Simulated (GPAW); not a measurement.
CaS (Fm-3m): refractive index against wavelength

The refractive index of CaS (Fm-3m) below the direct gap (3.30 eV on the mesh) is read from one computed spectrum, n = √(Re ε).

Cell: a, b, c = 4.021, 4.021, 4.021 Å (primitive vectors), 2 atoms.

Method: GPAW 26.7.0, RPBE, RPA, k-mesh 16×16×16, local fields up to 30 eV, Lorentzian half width 0.15 eV.

Launch of the response step: `OMP_NUM_THREADS=1 python df.py`. The run took 93 s, its band step included, on 1 thread of Arm Neoverse V1, on a shared host.

| wavelength (nm) | photon energy E (eV) | n |
| --- | --- | --- |
| 1550 | 0.800 | 2.1458 |
| 1310 | 0.946 | 2.1518 |
| 1064 | 1.165 | 2.1629 |
| 850 | 1.459 | 2.1823 |
| 700 | 1.771 | 2.2097 |
| 633 | 1.959 | ? |
| 532 | 2.331 | 2.2826 |

In the single-oscillator model n² − 1 = E₀E_d/(E₀² − E²), so 1/(n² − 1) = E₀/E_d − E²/(E₀E_d) is linear in E².

Working, on the rows shown:

| x = E² (eV²) | y = 1/(n² − 1) |
| --- | --- |
| 0.639837 | 0.277434 |
| 0.895757 | 0.275464 |
| 1.35784 | 0.271877 |
| 2.12762 | 0.265785 |
| 3.13716 | 0.257548 |
| 5.43137 | 0.237515 |

Means: x̄ = 2.2649, ȳ = 0.26427. Σ(x − x̄)(y − ȳ) = -0.1344, Σ(x − x̄)² = 16.14. Slope = -0.1344 / 16.14 = -0.008325; intercept = ȳ − slope · x̄ = 0.28313. Turned back into n, the line misses the rows shown by at most 0.0018.

Problem. Fill in the last column of the withheld row.

Solution. At x = 3.8364 the line gives y = 0.25119, that is 2.2318. The run gave 2.2301, so the interpolation is off by 0.0017, 1.3 % of the range in the table.

Refitted with all rows, the slope is -0.008289 and the intercept 0.28311. These give E₀ = √(intercept/−slope) = 5.84 eV and E_d = E₀/intercept = 20.6 eV; E₀ is 1.8 times the direct gap. The electronic limit at long wavelengths, without lattice vibrations, is n = √(1 + 1/intercept) = 2.129. The cell comes from an older database entry, whose edges can be off by a per cent or so. Excitons are left out; RPBE gaps are as a rule too small. The values come from a sum over the points of one k-mesh and carry its error, which grows as the direct gap shrinks. The local-field cutoff holds few shells of reciprocal vectors for this small cell, so ε∞ can read a few per cent high.
